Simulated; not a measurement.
**H_i (antibonding, by C) in SiC (P6_3mc), charge −1**

Aim: the structure, spin and electronic states of H_i (antibonding, by C) in SiC (P6_3mc) with charge −1. The model is a cell of 108 host atoms with 1 H put in.

Main program and level: unnamed code; plane-wave PAW DFT, r2SCAN and HSE06; relaxation and single points of a defect supercell at fixed charge in a uniform background.

This is a report of a sequence of runs, with most program output left out.

In doubt: a hybrid run on one k-point (steps 3, 4), which bears on gaps, levels and energies.

## (1) The structure

The cell holds 109 atoms: 54 Si, 54 C and 1 H. Its edges and angles: a = 9.236 Å, b = 9.236 Å, c = 15.108 Å, α = 90.0°, β = 90.0°, γ = 120.0°. It derives from SiC (space group P6_3mc). Nearest the centre at fractional (0.491, 0.509, 0.566): H109 at 0.00 Å, C59 at 1.10 Å, Si51 at 1.84 Å, Si101 at 1.84 Å, Si53 at 1.84 Å, C57 at 2.27 Å, C23 at 2.27 Å, C71 at 2.27 Å. The cell carries charge −1.

Known beforehand: the electronic dielectric constant, (7.09, 7.09, 7.35), and the static one, (10.43, 10.43, 10.95), computed on the host (DFPT, PBEsol, on the r2SCAN cell), and a cell off the functional's own equilibrium shifts the ionic part.

The cell's shortest repeat is 9.2 Å.

## (2) Relaxation, r2SCAN

Random displacements of about 0.05 Å break the site symmetry at the start, so that the relaxation can reach a distorted minimum if there is one. Forces are taken at one point at (¼, ¼, ¼). The cell holds 1 electron more than the neutral one, with a uniform background that keeps it neutral on the whole.

Input file qm1.relax/input.yaml:

```yaml
crystal:
  lattice:
    - [3.07866498, 0.0, 0.0]
    - [-1.53933249, 2.66620208, 0.0]
    - [0.0, 0.0, 15.1078644]
  atoms:
    - { symbol: Si, position: [0.333333, 0.666667, 0.832985] }
    - { symbol: Si, position: [0.666667, 0.333333, 0.332985] }
    - { symbol: Si, position: [0.666667, 0.333333, 0.666501] }
    - { symbol: Si, position: [0.333333, 0.666667, 0.166501] }
    - { symbol: Si, position: [0.0, 0.0, 0.499722] }
    - { symbol: Si, position: [0.0, 0.0, 0.999722] }
    - { symbol: C, position: [0.0, 0.0, 0.874367] }
    - { symbol: C, position: [0.0, 0.0, 0.374367] }
    - { symbol: C, position: [0.333333, 0.666667, 0.707997] }
    - { symbol: C, position: [0.666667, 0.333333, 0.207997] }
    - { symbol: C, position: [0.666667, 0.333333, 0.541528] }
    - { symbol: C, position: [0.333333, 0.666667, 0.041528] }
  supercell: [3, 3, 1]
  defects:
    - { interstitial: { symbol: H, position: [0.490717, 0.509283, 0.565909] } }
total_charge: -1
basis:
  ecutwfc: 500
  xc_grid: 2
hamiltonian:
  xc: r2scan
  pseudopotentials: { kind: paw, paw: { folder: soft_1 } }
kpoints:
  mp_grid: { grid: [1, 1, 1], shift: [0.25, 0.25, 0.25] }
scf:
  occupations: { method: fixed }
  max_iter: 80
output:
  forces: true
  charged_corrections:
    epsilon: [7.09, 7.09, 7.35]
    static_epsilon: [10.43, 10.43, 10.95]
    defect_position: [0.490717, 0.509283, 0.565916]
relax:
  f_tol: 0.02
  max_steps: 60
  random_displacement: { amplitude: 0.05, seed: 3824 }
checkpoint:
  write: "../qm1.relax.run"
  compress: false
  write_wavefunctions: true
  write_every: 100000
```

Run with:

```
> dft run input.yaml --threads 8 --pin off --max-ram 18841MiB --backend cpu --events-out ev --progress --plain --runs-dir out
```

It took 4 min on 8 threads of Arm Neoverse V1, shared host; peak memory 3.1 GiB; 29 min of CPU time.

Relaxation path:

| step | energy less that of the first step (eV) | largest force component (eV/Å) |
| --- | --- | --- |
| 1 | 0.0000 | 3.6651 |
| 2 | -3.0951 | 1.5495 |
| 3 | -3.7024 | 4.0502 |
| 4 | -4.0380 | 0.3891 |
| 5 | -4.0546 | 0.4092 |
| 6 | -4.0579 | 0.5706 |
| 7 | -4.1236 | 0.3994 |
| 8 | -4.2007 | 0.6705 |
| 9 | -4.2949 | 1.4297 |
| 10 | -4.4389 | 2.1593 |
| 11 | -4.5363 | 2.3172 |
| 12 | -4.6758 | 0.5409 |
| 13 | -4.6788 | 0.2654 |
| 14 | -4.6945 | 0.0523 |
| 15 | -4.6948 | 0.0298 |
| 16 | -4.6949 | 0.0038 |

The atoms that moved most (Å, from the sites as typed, ahead of the random displacement, the mean shift of all atoms taken out):

| atom | dx | dy | dz | length |
| --- | --- | --- | --- | --- |
| H109 | 0.921 | 0.299 | -0.546 | 1.112 |
| Si101 | -0.014 | 0.725 | -0.231 | 0.762 |
| C59 | -0.009 | -0.230 | 0.101 | 0.251 |
| Si51 | -0.005 | -0.073 | 0.063 | 0.097 |
| C71 | -0.069 | 0.007 | 0.056 | 0.089 |
| C83 | -0.015 | 0.058 | 0.048 | 0.077 |
| C104 | -0.018 | 0.047 | -0.058 | 0.077 |
| Si5 | -0.075 | -0.007 | -0.010 | 0.076 |

The largest force component ends at 0.0038 eV/Å, within the tolerance of 0.02 eV/Å. The energy fell by 4.69 eV, counted from the randomly displaced start.

Neighbours of H109 at the end:

| atom | distance (Å) |
| --- | --- |
| C59 | 1.084 |
| Si101 | 1.820 |
| Si51 | 2.308 |
| Si89 | 2.370 |
| Si53 | 2.413 |
| C107 | 2.438 |
| C71 | 2.481 |
| C104 | 2.608 |

Among the bonds that opened: Si101–C59 1.89 to 2.90 Å.

Among the atoms that came to bonding distance: Si101–Si5 2.44 Å (from 3.08); Si101–Si77 2.45 Å (from 3.08).

## (3) Geometry, HSE06

A change of functional changes the forces, most of all where a carrier localises, so the structure is relaxed again under HSE06.

Input file qm1.hrelax/input.yaml:

```yaml
crystal:
  checkpoint: "../qm1.relax.run"
  host: checkpoint
total_charge: -1
basis:
  ecutwfc: 420
  xc_grid: 2
hamiltonian:
  xc: hse06
  pseudopotentials: { kind: paw, paw: { folder: soft_1 } }
kpoints:
  mp_grid: { grid: [1, 1, 1], shift: [0.25, 0.25, 0.25] }
scf:
  occupations: { method: fixed }
  max_iter: 80
output:
  forces: true
  charged_corrections:
    epsilon: [7.09, 7.09, 7.35]
    static_epsilon: [10.43, 10.43, 10.95]
    defect_position: [0.490717, 0.509283, 0.565916]
relax:
  f_tol: 0.03
  max_steps: 40
  escape_saddle: false
checkpoint:
  write: "../qm1.hrelax.run"
  compress: false
  write_wavefunctions: true
  write_every: 100000
```

Elapsed: 11 min, on 8 threads; peak memory 3.5 GiB.

Step by step:

| step | energy less that of the first step (eV) | largest force component (eV/Å) |
| --- | --- | --- |
| 1 | 0.0000 | 0.1744 |
| 2 | -0.0026 | 0.0767 |
| 3 | -0.0032 | 0.0137 |

The atoms that moved most (Å):

| atom | dx | dy | dz | length |
| --- | --- | --- | --- | --- |
| Si101 | -0.001 | 0.016 | -0.011 | 0.019 |
| H109 | 0.000 | -0.001 | 0.006 | 0.006 |

The largest force component ends at 0.0137 eV/Å, within the tolerance of 0.03 eV/Å. The energy fell by 0.00 eV.

Neighbours of H109 at the end:

| atom | distance (Å) |
| --- | --- |
| C59 | 1.080 |
| Si101 | 1.841 |
| Si51 | 2.302 |
| Si89 | 2.369 |
| Si53 | 2.413 |
| C107 | 2.437 |
| C71 | 2.482 |
| C104 | 2.614 |

## (4) Single point

This run also reports how far each state near the gap is spread.

Input file qm1.hybq/input.yaml:

```yaml
crystal:
  checkpoint: "../qm1.hrelax.run"
  host: checkpoint
total_charge: -1
basis:
  ecutwfc: 420
  xc_grid: 2
hamiltonian:
  xc: hse06
  pseudopotentials: { kind: paw, paw: { folder: soft_1 } }
kpoints:
  mp_grid: { grid: [1, 1, 1], shift: [0.25, 0.25, 0.25] }
scf:
  occupations: { method: fixed }
  max_iter: 80
output:
  forces: true
  charged_corrections:
    epsilon: [7.09, 7.09, 7.35]
    static_epsilon: [10.43, 10.43, 10.95]
    defect_position: [0.490717, 0.509283, 0.565916]
  eigenvalues: true
  eigenstates: { localisation: true }
  populations: true
checkpoint:
  read: "../qm1.hrelax.run"
  write: "../qm1.hybq.run"
  compress: false
  write_wavefunctions: false
  write_every: 100000
```

Elapsed: 2.9 min, on 8 threads; peak memory 3.8 GiB; 21 min of CPU time.

States next to the filling edge at the first k-point, on the run's own zero (eigenstates.tsv). The participation number counts the atoms that a state is spread over, of 109; bands count from 0.

| spin | band | energy (eV) | occupation | participation | largest share on | share |
| --- | --- | --- | --- | --- | --- | --- |
| both | 211 | 8.240 | 2.00 | 69.4 | C11 | 0.04 |
| both | 212 | 8.352 | 2.00 | 75.0 | C105 | 0.03 |
| both | 213 | 8.396 | 2.00 | 70.6 | C11 | 0.03 |
| both | 214 | 8.455 | 2.00 | 68.2 | C47 | 0.05 |
| both | 215 | 8.614 | 2.00 | 72.4 | C47 | 0.03 |
| both | 216 | 11.265 | 2.00 | 14.1 | Si101 | 0.22 |
| both | 217 | 12.269 | 0.00 | 76.8 | Si88 | 0.02 |
| both | 218 | 12.338 | 0.00 | 63.6 | Si16 | 0.03 |
| both | 219 | 12.672 | 0.00 | 76.2 | Si75 | 0.03 |
| both | 220 | 12.771 | 0.00 | 92.4 | Si27 | 0.02 |
| both | 221 | 13.028 | 0.00 | 93.1 | Si101 | 0.03 |

Under HSE06 at one point at (¼, ¼, ¼), the highest filled state is spread over 14 of 109 atoms, and the lowest empty one, 1.00 eV above it, is spread over 77 of 109 atoms.

Löwdin populations of the atoms near the centre, and their excess over far atoms of the same element, which can also hold differences between inequivalent host sites (the log counts sites from 0):

| atom | distance from the centre (Å) | electrons | excess |
| --- | --- | --- | --- |
| H109 | 1.10 | 0.849 | - |
| C59 | 1.19 | 4.889 | -0.069 |
| Si53 | 1.89 | 2.963 | -0.010 |
| Si51 | 1.91 | 2.962 | -0.011 |
| C23 | 2.27 | 4.958 | -0.001 |
| C57 | 2.28 | 4.957 | -0.001 |
| C71 | 2.29 | 4.960 | 0.001 |
| Si101 | 2.51 | 3.331 | 0.358 |

## (5) Outcome

```yaml
charge: −1
total_moment: none, the run has no spin polarisation
energy_gained_in_the_first_finished_relaxation_of_this_state_as_set_up: 4.69 eV, from the start as set up
largest_displacement_from_the_places_given_at_the_start_hse06: 1.12 Å, counted against the far atoms
neighbours_of_h109_hse06: C 1.08, Si 1.84, Si 2.30, Si 2.37, Si 2.41, C 2.44, C 2.48 Å
highest_filled_state_at_the_first_k_point: spread over 14 of 109 atoms
lowest_empty_state_at_the_first_k_point: 1.00 eV above it, spread over 77 of 109 atoms
```

At charge −1 the cell relaxes by 4.69 eV from its start (a figure that depends in part on that start) in its first finished relaxation; after the last one (HSE06) atoms stand up to 1.12 Å from the places given at the start; at the first k-point the highest filled state is spread over 14 of 109 atoms and the lowest empty one lies 1.00 eV above it. The energy fell by 4.695 eV from the randomly displaced start; against the sites as typed, H109 ends farthest off, by 1.11 Å, once the mean shift is taken out. H109 ends 1.11 Å from where it was put, so the defect's name tells the start alone. Under HSE06, from the first step to the last the energy fell by 0.003 eV, and the largest move was 0.019 Å (Si101). Keep in mind: one k-point off the zone centre stands for the whole zone.

[Logs are printed without paths, hosts, clocks, repeated set-up lines and the standing remarks that a program may print on its own settings, such as how far it seeks lower states.]

[Hosts, paths, dates, database ids (printed as entryN), source tags and the programs' standing remarks are cut or masked in the printed files.]

[A defect's name tells the site on which it was built; relaxed atoms can leave that site.]

[For some hosts the program warned that the k-mesh of the response run may be too coarse for force constants and the static dielectric constant; such warnings are not shown here.]
